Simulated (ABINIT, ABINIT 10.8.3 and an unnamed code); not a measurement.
## Excitons of MgH2O2 (C2): kernels and approximations

Aim: follow the lowest exciton of MgH2O2 (C2) as the mesh is refined.

Main program and level: ABINIT 10.8.3 and the unnamed code; LDA and many-body steps on it, plane waves.

## Step 1: Starting point

It takes space group C2 (No. 5, monoclinic). Conventional cell: a = 5.515 Å, b = 3.170 Å, c = 4.890 Å, α = 90.00°, β = 94.95°, γ = 90.00°. Mg has 6 O at 2.10 to 2.13 Å nearest. Nearest to H lie 1 O at 0.97 Å. O has 1 H at 0.97 Å and 3 Mg at 2.10 to 2.13 Å nearest. Farther neighbours and most contacts between anions are not listed.

The cell and positions are those that the Materials Project relaxed with its own functionals (PBE, PBE+U or r2SCAN), kept fixed.

## Step 2: Empty states on the mesh, 4×4×2 mesh, 54 bands

This step: ABINIT 10.8.3; DFT, LDA, plane waves, norm-conserving pseudopotentials.

The sums over transitions need many empty states on a uniform mesh; this step solves for them.

The input, run.abi:

```
acell 3*1.0 Angstrom
rprim 
  2.757685000000 -1.585117000000 -0.000000000000
  2.757685000000 1.585117000000 0.000000000000
  -0.421957000000 0.000000000000 4.872083000000
ntypat 3
znucl 12 1 8
natom 5
typat 1 2 2 3 3
xred 
  0.969525000000 0.030475000000 0.000000000000
  0.192992000000 0.412424000000 0.592471000000
  0.587576000000 0.807008000000 0.407529000000
  0.283862000000 0.341340000000 0.784642000000
  0.658660000000 0.716138000000 0.215358000000
pp_dirpath "pseudos"
pseudos "Mg.upf, H.upf, O.upf"
ecut 38
ngkpt 4 4 2
nshiftk 1
shiftk 0 0 0
kptopt 1
chksymbreak 0
iscf -2
irdden 1
istwfk *1
nband 54
nbdbuf 4
tolwfr 1e-09
nstep 60
prtvol 0
indata_prefix "in"
outdata_prefix "out"
tmpdata_prefix "tmp"
```

The run is started by

```sh
$ OMP_NUM_THREADS=1 mpirun -n 4 abinit run.abi > log
```

Numbers of over 12 decimals in the logs are rounded to 6 here.

Output:

```text
.Version 10.8.3 of ABINIT. v10.8.2 released Aug 2026.

 Symmetries : space group C2 (#  5); Bravais mC (1-face-center monocl.)
[... echo of the input left out ...]
== DATASET  1 ==================================================================
-   mpi_nproc: 4, omp_nthreads: 1 (-1 if OMP is not activated)

--- !DatasetInfo
iteration_state: {dtset: 1, }
dimensions: {natom: 5, nkpt: 14, mband: 54, nsppol: 1, nspinor: 1, nspden: 1, mpw: 3246, }
cutoff_energies: {ecut:  38.0, pawecutdg:  -1.0, }
[...]
1.19519    1.32762    1.32861    1.33941    1.37439    1.43414    1.44462    1.54537
   1.55757    1.60532    1.63490    1.73204    1.76793    1.79267    1.81493    1.84489
   1.91012    1.92670    1.93390    1.96159    2.02436    2.06446
 prteigrs : prtvol=0 or 1, do not print more k-points.

== END DATASET(S) ==============================================================
================================================================================

 -outvars: echo values of variables after computation  --------
            nband          54
             nkpt          14
          spgroup           5
 [... the other variables as echoed above ...]

 Calculation completed.
```

Elapsed: 13 s, on 4 MPI ranks of Intel Xeon Platinum 8488C (Sapphire Rapids), shared host; peak memory 0.33 GiB.

Numbers from this step:

```
gap                                                           : 3.968 eV
k of the valence top                                          : 0, 0, 0
k of the conduction bottom                                    : 0, 0, 0
least direct gap                                              : 3.968 eV
k points computed                                             : 14
lowest point of the top converged band, above the valence top : 47.96 eV
```

On this mesh the gap is 3.968 eV.

The density comes from a self-consistent run that is not shown.

## Step 3: Screening, 4×4×2 mesh, 50 bands, screening to 119.7 eV

The RPA dielectric matrix is built and inverted for each q.

This step: RPA screening on LDA, plane waves, norm-conserving pseudopotentials.

run.abi: that of step 2 with these lines changed.

```diff
@@ -23,10 +23,11 @@
 chksymbreak 0
-iscf -2
-irdden 1
 istwfk *1
-nband 54
-nbdbuf 4
-tolwfr 1e-09
-nstep 60
-prtvol 0
+occopt 1
+irdwfk 1
+optdriver 3
+nband 50
+ecuteps 4.4
+inclvkb 2
+awtr 1
+symchi 1
 indata_prefix "in"
```

Output:

```text
.Version 10.8.3 of ABINIT. v10.8.2 released Aug 2026.

 Symmetries : space group C2 (#  5); Bravais mC (1-face-center monocl.)
[... echo of the input left out ...]
== DATASET  1 ==================================================================
-   mpi_nproc: 4, omp_nthreads: 1 (-1 if OMP is not activated)

--- !DatasetInfo
iteration_state: {dtset: 1, }
dimensions: {natom: 5, nkpt: 14, mband: 50, nsppol: 1, nspinor: 1, nspden: 1, mpw: 3246, }
cutoff_energies: {ecut:  38.0, pawecutdg:  -1.0, }
[...]
--------------------------------------------------------------------------------
[... chi0 elements left out ...]
 For q-point:  0.000010 0.000020 0.000030
  dielectric constant =   2.5986
  dielectric constant without local fields =   2.8086

  Average fulfillment of the sum rule on Im[epsilon] for q-point    1 :     41.03  [%]
[... wings left out ...]
  q-point number  2        q = ( 0.250000, 0.000000, 0.000000) [r.l.u.]
--------------------------------------------------------------------------------
[... chi0 elements left out ...]
  Average fulfillment of the sum rule on Im[epsilon] for q-point    2 :     50.73  [%]

 [... 12 further q-points ...]
```

The job ended after 16 s (4 MPI ranks; peak memory 0.82 GiB).

This step gave:

* ε∞ with local fields, on this mesh, along the program's q direction: 2.599
* the same without local fields: 2.809
* plasma frequency: 27.87 eV
* plane waves in the screening matrix: 125

Local fields lower ε∞ by 7 %. On a Γ-centred mesh this coarse the value itself is usually too large, while a short band sum pulls it down.

## Step 4: Self-energy, 4×4×2 mesh, 50 bands, screening to 119.7 eV

The self-energy is evaluated for the states that the input lists, and the levels follow from it, in one-shot runs by the linearised quasiparticle equation.

This step: G0W0 on LDA, plane waves, norm-conserving pseudopotentials.

run.abi: that of step 3 with these lines changed.

```diff
@@ -26,8 +26,15 @@
 irdwfk 1
-optdriver 3
+optdriver 4
 nband 50
+gwcalctyp 0
+ecutsigx 38
+symsigma 1
+nkptgw 1
+kptgw 
+  0.0000000000 0.0000000000 0.0000000000
+bdgw 
+  11 14
 ecuteps 4.4
-inclvkb 2
-awtr 1
-symchi 1
+irdscr 1
+ppmodel 1
 indata_prefix "in"
```

Output:

```text
.Version 10.8.3 of ABINIT. v10.8.2 released Aug 2026.

 Symmetries : space group C2 (#  5); Bravais mC (1-face-center monocl.)
[... echo of the input left out ...]
== DATASET  1 ==================================================================
-   mpi_nproc: 4, omp_nthreads: 1 (-1 if OMP is not activated)

--- !DatasetInfo
iteration_state: {dtset: 1, }
dimensions: {natom: 5, nkpt: 14, mband: 50, nsppol: 1, nspinor: 1, nspden: 1, mpw: 3246, }
cutoff_energies: {ecut:  38.0, pawecutdg:  -1.0, }
[...]
12   0.279 -19.664 -25.588   4.401   0.806  -0.240 -20.892  -1.228  -0.949
       13   4.247 -11.595  -6.750  -2.909   0.863  -0.159  -9.924   1.671   5.917
       14   8.714  -9.711  -4.378  -3.233   0.871  -0.148  -7.882   1.829  10.543

== END DATASET(S) ==============================================================
================================================================================

 -outvars: echo values of variables after computation  --------
           etotal      0.0000000000E+00
            nband          50
             nkpt          14
          spgroup           5
 [... the other variables as echoed above ...]

 Calculation completed.
```

The job ended after 2.9 s (4 MPI ranks; peak memory 0.16 GiB).

Numbers from this step:

| Property | Result |
| --- | --- |
| G0W0 gap on the points computed | 6.866 eV |
| starting gap on the mesh | 3.968 eV |
| k of the valence top | 0, 0, 0 |
| k of the conduction bottom | 0, 0, 0 |
| least direct G0W0 gap on the computed points | 6.866 eV |

The gap on the mesh goes from 3.97 eV to 6.87 eV, a correction of +2.90 eV.

The gap opens by 2.898 eV; the next steps shift the empty bands rigidly by 2.898 eV.

## Step 5: Excitons

Light makes an electron and a hole together. The Bethe-Salpeter equation adds their screened attraction and their exchange, in a window of bands around the gap.

This step: Bethe-Salpeter equation on LDA with a scissors shift, plane waves, norm-conserving pseudopotentials.

run.abi: that of step 4 with these lines changed.

```diff
@@ -26,15 +26,17 @@
 irdwfk 1
-optdriver 4
-nband 50
-gwcalctyp 0
-ecutsigx 38
-symsigma 1
-nkptgw 1
-kptgw 
-  0.0000000000 0.0000000000 0.0000000000
-bdgw 
-  11 14
-ecuteps 4.4
+optdriver 99
+bs_calctype 1
+mbpt_sciss 2.898 eV
+bs_loband 8
+nband 14
+bs_exchange_term 1
+bs_coulomb_term 11
+bs_coupling 0
+bs_algorithm 1
+bs_freq_mesh 0 13 0.1 eV
+zcut 0.15 eV
+ecuteps 4
+ecutwfn 19
+inclvkb 2
 irdscr 1
-ppmodel 1
 indata_prefix "in"
```

Output:

```text
.Version 10.8.3 of ABINIT. v10.8.2 released Aug 2026.

 Symmetries : space group C2 (#  5); Bravais mC (1-face-center monocl.)
[... echo of the input left out ...]
== DATASET  1 ==================================================================
-   mpi_nproc: 4, omp_nthreads: 1 (-1 if OMP is not activated)

--- !DatasetInfo
iteration_state: {dtset: 1, }
dimensions: {natom: 5, nkpt: 14, mband: 14, nsppol: 1, nspinor: 1, nspden: 1, mpw: 1148, }
cutoff_energies: {ecut:  19.0, pawecutdg:  -1.0, }
electrons: {nelect:   2.40000000E+01, charge:   0.00000000E+00, occopt:   1.00000000E+00, tsmear:   1.00000000E-02, }

 Exciton: Calculation of dielectric properties by solving the Bethe-Salpeter equation
 in frequency domain and reciprocal space on a transitions basis set.
 Based on a program developed by L. Reining, V. Olevano, F. Sottile,
 S. Albrecht, and G. Onida. Incorporated in ABINIT by M. Giantomassi.

.Using double precision arithmetic ; gwpc =  8

[... cell and pseudopotentials left out ...]
--------------------------------------------------------------------------------

 ==== K-mesh for the wavefunctions ====
 Number of points in the irreducible wedge :    14
[... list of points left out ...]
 Together with  2 symmetry operations and time-reversal symmetry
 yields    32 points in the full Brillouin Zone.

 ==== Q-mesh for the screening function ====
 Number of points in the irreducible wedge :    14
[... list of points left out ...]
 Together with  2 symmetry operations and time-reversal symmetry
 yields    32 points in the full Brillouin Zone.

 vcoul_init : cutoff-mode = AUXILIARY_FUNCTION
 q-points for optical limit:   1
     1)      0.000010    0.000020    0.000030
 setmesh: FFT mesh size selected  =    18x   18x   27
          total number of points  =         8748

 ==== Fundamental parameters for the solution of the Bethe-Salpeter equation: ====
 Algorithm: Direct diagonalization.
 Dimension of the v, W matrices,  npweps  = 109
 Cutoff for the wavefunctions,    npwwfn  = 1141
 Number of k-points in the IBZ,   nkibz   = 14
 Highest empty band included,     nband   = 14
 === Spin UP ===
 Number of resonant transitions          320
 Lowest occupied state                   8
 Highest occupied state                  12
 Lowest unoccupied state                 13
 Highest unoccupied state                14
 Minimum frequency [eV]           Emin    =   0.00
 Maximum frequency [eV]           Emax    =  13.00
 Frequency step [eV]              dE      =   0.10
 Lorentzian broadening [eV]       eta     =   0.15
 RPA L0 with KS energies and KS wavefunctions
 Scissors operator energy [eV] =          2.90
 Local fields effects (v term) included
 Excitonic effects (W term) included
 Full W_GG' included
 W is read from an external SCR file
 Resonant-only calculation (Hermitian case)

 Calculating epsilon_Macro(q-->0,w), along the following directions:
 q = (  0.825878  0.000000  0.000000) [r.l.u.]
 q = (  0.000000  0.825878  0.000000) [r.l.u.]
 q = (  0.000000  0.000000  1.465324) [r.l.u.]
 q = (  0.829399  0.829399 -0.126907) [r.l.u.]
 q = ( -0.476739  0.476739 -0.000000) [r.l.u.]
 q = (  0.000000  0.000000  1.465324) [r.l.u.]
 Number of electrons calculated from density =   23.9421; Expected =   24.0000
 average of density, n =  0.083294
 r_s =    1.4205
 omega_plasma =   27.8396 [eV]

. Writing resonant excitonic Hamiltonian on file out_BSR; file size=   0.00 [Gb].
 Direct diagonalization of the resonant excitonic Hamiltonian, Matrix size= 320
. Using LAPACK sequential version.
 Excitonic eigenvalues in eV up to n=   32
   5.42384   5.46157   5.89887   5.93507   6.99391   7.13521   7.14630   7.22837
   7.40033   7.51633   7.52816   7.57792   7.62946   7.64529   7.87456   7.92000
   8.05844   8.10279   8.15755   8.25176   8.29228   8.32976   8.35669   8.37754
   8.41120   8.42282   8.47422   8.49936   8.55689   8.62351   8.66484   8.68837

 First excitonic eigenvalue=    5.42 [eV]
 Last  excitonic eigenvalue=   16.52 [eV]

 GW  direct gap       6.87  0.00 [eV]
 EXC direct gap       5.42  0.00 [eV]
 EXC binding energy   1.44  0.00 [eV]

 Excitonic eigenvalues up to the GW energy gap [eV]
  1 (  5.42  0.00)
  2 (  5.46  0.00)
  3 (  5.90  0.00)
  4 (  5.94  0.00)

 Macroscopic dielectric function:
 omega [eV] <KS_RPA_nlf>  <GW_RPA_nlf>  <BSE>
   0.0000   1.9227   0.0000   1.6672   0.0000   1.8375   0.0000
   0.1000   1.9229   0.0006   1.6673   0.0002   1.8377   0.0004
   0.2000   1.9235   0.0012   1.6674   0.0004   1.8381   0.0008
   0.3000   1.9245   0.0018   1.6678   0.0006   1.8388   0.0012
   0.4000   1.9259   0.0024   1.6682   0.0007   1.8397   0.0017
   0.5000   1.9278   0.0031   1.6687   0.0009   1.8410   0.0021
   0.6000   1.9300   0.0037   1.6694   0.0011   1.8425   0.0025
   0.7000   1.9327   0.0044   1.6702   0.0013   1.8443   0.0030
   0.8000   1.9359   0.0051   1.6712   0.0015   1.8464   0.0034
   0.9000   1.9395   0.0058   1.6722   0.0017   1.8488   0.0039

 Writing KS-RPA macroscopic dielectric function without local fields to file: out_RPA_NLF_MDF
 Writing GW-RPA macroscopic dielectric function without local fields to file: out_GW_NLF_MDF
 Writing EXC Macroscopic dielectric function to file: out_EXC_MDF

== END DATASET(S) ==============================================================
================================================================================

 -outvars: echo values of variables after computation  --------
           etotal      0.0000000000E+00
            nband          14
             nkpt          14
          spgroup           5
 [... the other variables as echoed above ...]

 Calculation completed.
```

It took 4.1 s on 4 MPI ranks; peak memory 0.35 GiB; 16 s of CPU time.

This step gave:

```yaml
direct_gap_of_the_transition_levels: 6.866 eV
transitions_in_the_window: 320
first_strong_exciton_over_a_fiftieth_of_the_strongest_listed: 5.424 eV
lowest_state: 5.424 eV
binding_of_the_lowest_state_below_the_direct_gap: 1.442 eV
coulomb_term_of_one_mesh_cell: 1.419 eV
```

The binding is 1.0 times the screened Coulomb term of one mesh cell (1.42 eV), so it is not shown settled.

The lowest state lies at 5.424 eV, 1.442 eV under the direct gap.

Lines within 3 meV are set at the lowest of them, and the highest group, which the list may cut short, is left out. Exciton lines, with heights relative to the strongest:

```csv
position (eV),"oscillator strength, relative"
5.424,100
5.462,88
5.899,0.6
5.935,13
6.994,0.3
7.135,94
7.146,3.9
7.228,80
7.400,0.4
7.516,0.8
7.528,0.1
7.578,1.0
7.630,0.2
7.645,0.1
7.875,11
```

The ε₂ has structure finer than the step of the table below, so its rows give means over 0.5 eV, whole bins alone (the curve runs from 0 to 13 eV). Peaks (eV: height): BSE 5.40: 3.06, 7.20: 2.88, 8.70: 1.44, 9.40: 1.77, 10.50: 2.67, 11.20: 1.68; no electron-hole interaction 6.90: 1.73, 8.90: 2.03, 10.10: 1.53, 10.50: 1.47, 12.50: 2.64; Kohn-Sham, no shift 4.00: 1.73, 6.00: 2.03, 7.20: 1.53, 7.60: 1.47, 9.60: 2.64, 10.80: 2.42, 11.70: 1.33.

Mean over the three Cartesian directions of q; broadening 0.15 eV; transition window only. Limits: finite bands, cutoff and mesh; coarse k mesh; exciton not shown settled in the k mesh. The ε₂ by photon energy; means over each step:

```csv
photon energy (eV),BSE,no electron-hole interaction,"Kohn-Sham, no shift"
0.5,0.00206,9.1e-4,0.00306
1.0,0.00426,0.00187,0.00649
1.5,0.00679,0.00290,0.0108
2.0,0.00994,0.00404,0.0172
2.5,0.0141,0.00538,0.0287
3.0,0.0203,0.00698,0.0578
3.5,0.0306,0.00903,0.227
4.0,0.0512,0.0118,1.09
4.5,0.109,0.0158,0.301
5.0,0.511,0.0223,0.145
5.5,2.01,0.0353,0.385
6.0,0.496,0.0726,1.50
6.5,0.294,0.373,0.696
7.0,1.59,1.01,0.996
7.5,1.03,0.244,1.34
8.0,0.558,0.153,1.27
8.5,1.03,0.595,1.46
9.0,1.18,1.41,1.80
9.5,1.56,0.703,2.20
10.0,1.21,1.10,1.83
10.5,2.19,1.36,1.79
11.0,1.40,1.23,1.95
11.5,1.42,1.61,1.05
12.0,1.52,1.78,1.01
12.5,1.25,2.30,0.608
```

## Step 6: Triplet (no exchange term)

run.abi: that of step 5 with these lines changed.

```diff
@@ -29,5 +29,5 @@
 mbpt_sciss 2.898 eV
-bs_loband 8
+bs_loband 9
 nband 14
-bs_exchange_term 1
+bs_exchange_term 0
 bs_coulomb_term 11
@@ -35,3 +35,3 @@
 bs_algorithm 1
-bs_freq_mesh 0 13 0.1 eV
+bs_freq_mesh 0 11 0.1 eV
 zcut 0.15 eV
```

Output:

```text
.Version 10.8.3 of ABINIT. v10.8.2 released Aug 2026.

 Symmetries : space group C2 (#  5); Bravais mC (1-face-center monocl.)
[... echo of the input left out ...]
== DATASET  1 ==================================================================
-   mpi_nproc: 4, omp_nthreads: 1 (-1 if OMP is not activated)

--- !DatasetInfo
iteration_state: {dtset: 1, }
dimensions: {natom: 5, nkpt: 14, mband: 14, nsppol: 1, nspinor: 1, nspden: 1, mpw: 1148, }
cutoff_energies: {ecut:  19.0, pawecutdg:  -1.0, }
electrons: {nelect:   2.40000000E+01, charge:   0.00000000E+00, occopt:   1.00000000E+00, tsmear:   1.00000000E-02, }

 Exciton: Calculation of dielectric properties by solving the Bethe-Salpeter equation
 in frequency domain and reciprocal space on a transitions basis set.
 Based on a program developed by L. Reining, V. Olevano, F. Sottile,
 S. Albrecht, and G. Onida. Incorporated in ABINIT by M. Giantomassi.

.Using double precision arithmetic ; gwpc =  8

[... cell and pseudopotentials left out ...]
--------------------------------------------------------------------------------

 ==== K-mesh for the wavefunctions ====
 Number of points in the irreducible wedge :    14
[... list of points left out ...]
 Together with  2 symmetry operations and time-reversal symmetry
 yields    32 points in the full Brillouin Zone.

 ==== Q-mesh for the screening function ====
 Number of points in the irreducible wedge :    14
[... list of points left out ...]
 Together with  2 symmetry operations and time-reversal symmetry
 yields    32 points in the full Brillouin Zone.

 vcoul_init : cutoff-mode = AUXILIARY_FUNCTION
 q-points for optical limit:   1
     1)      0.000010    0.000020    0.000030
 setmesh: FFT mesh size selected  =    18x   18x   27
[...]
Number of electrons calculated from density =   23.9421; Expected =   24.0000
 average of density, n =  0.083294
 r_s =    1.4205
 omega_plasma =   27.8396 [eV]

. Writing resonant excitonic Hamiltonian on file out_BSR; file size=   0.00 [Gb].
 Direct diagonalization of the resonant excitonic Hamiltonian, Matrix size= 256
. Using LAPACK sequential version.
 Excitonic eigenvalues in eV up to n=   32
   5.36752   5.40879   5.83559   5.86778   6.94892   7.03994   7.07924   7.13647
   7.39717   7.49988   7.50821   7.57492   7.62414   7.64210   7.82222   7.86493
   8.05036   8.08075   8.13382   8.24094   8.29017   8.32702   8.33984   8.36932
   8.40443   8.40855   8.42795   8.45693   8.51068   8.55227   8.61463   8.66635

 First excitonic eigenvalue=    5.37 [eV]
 Last  excitonic eigenvalue=   14.28 [eV]

 GW  direct gap       6.87  0.00 [eV]
 EXC direct gap       5.37  0.00 [eV]
 EXC binding energy   1.50  0.00 [eV]

 Excitonic eigenvalues up to the GW energy gap [eV]
  1 (  5.37  0.00)
  2 (  5.41  0.00)
  3 (  5.84  0.00)
  4 (  5.87  0.00)

 Macroscopic dielectric function:
 omega [eV] <KS_RPA_nlf>  <GW_RPA_nlf>  <BSE>
   0.0000   1.7990   0.0000   1.5702   0.0000   1.7460   0.0000
   0.1000   1.7992   0.0006   1.5702   0.0002   1.7462   0.0004
   0.2000   1.7998   0.0011   1.5704   0.0003   1.7466   0.0008
[...]
0.8000   1.8114   0.0048   1.5738   0.0014   1.7551   0.0035
   0.9000   1.8148   0.0055   1.5748   0.0015   1.7576   0.0039

 Writing KS-RPA macroscopic dielectric function without local fields to file: out_RPA_NLF_MDF
 Writing GW-RPA macroscopic dielectric function without local fields to file: out_GW_NLF_MDF
 Writing EXC Macroscopic dielectric function to file: out_EXC_MDF

== END DATASET(S) ==============================================================
================================================================================

 -outvars: echo values of variables after computation  --------
           etotal      0.0000000000E+00
            nband          14
             nkpt          14
          spgroup           5
 [... the other variables as echoed above ...]

 Calculation completed.
```

It took 3.6 s on 4 MPI ranks; peak memory 0.33 GiB.

The lowest triplet lies at 5.368 eV; without spin-orbit coupling triplets are dark, so no spectrum is read.

(Part 1 of 3 ends here.)

[Paths, hosts, dates, memory and timing lines, banners, echoed tables and standing remarks are left out of the program output.]

[Logs are printed without paths, hosts, clocks, repeated set-up lines and the standing remarks that a program may print on its own settings, such as how far it seeks lower states.]

[Runs of the session that timed out or met a known fault of the program may be left out.]

[Hosts, paths, dates, database ids (printed as entryN), source tags and the programs' standing remarks are cut or masked in the printed files.]

[G0W0 gaps are taken among the corrected bands and points alone; a level outside them can change the order at an edge.]

[Where the unnamed code stands beside ABINIT at settings called matched, ABINIT's density can come from a denser mesh and the files from another edition; pairs whose starting gaps differed by over 0.03 eV were left out, so agreement reads better than it is.]
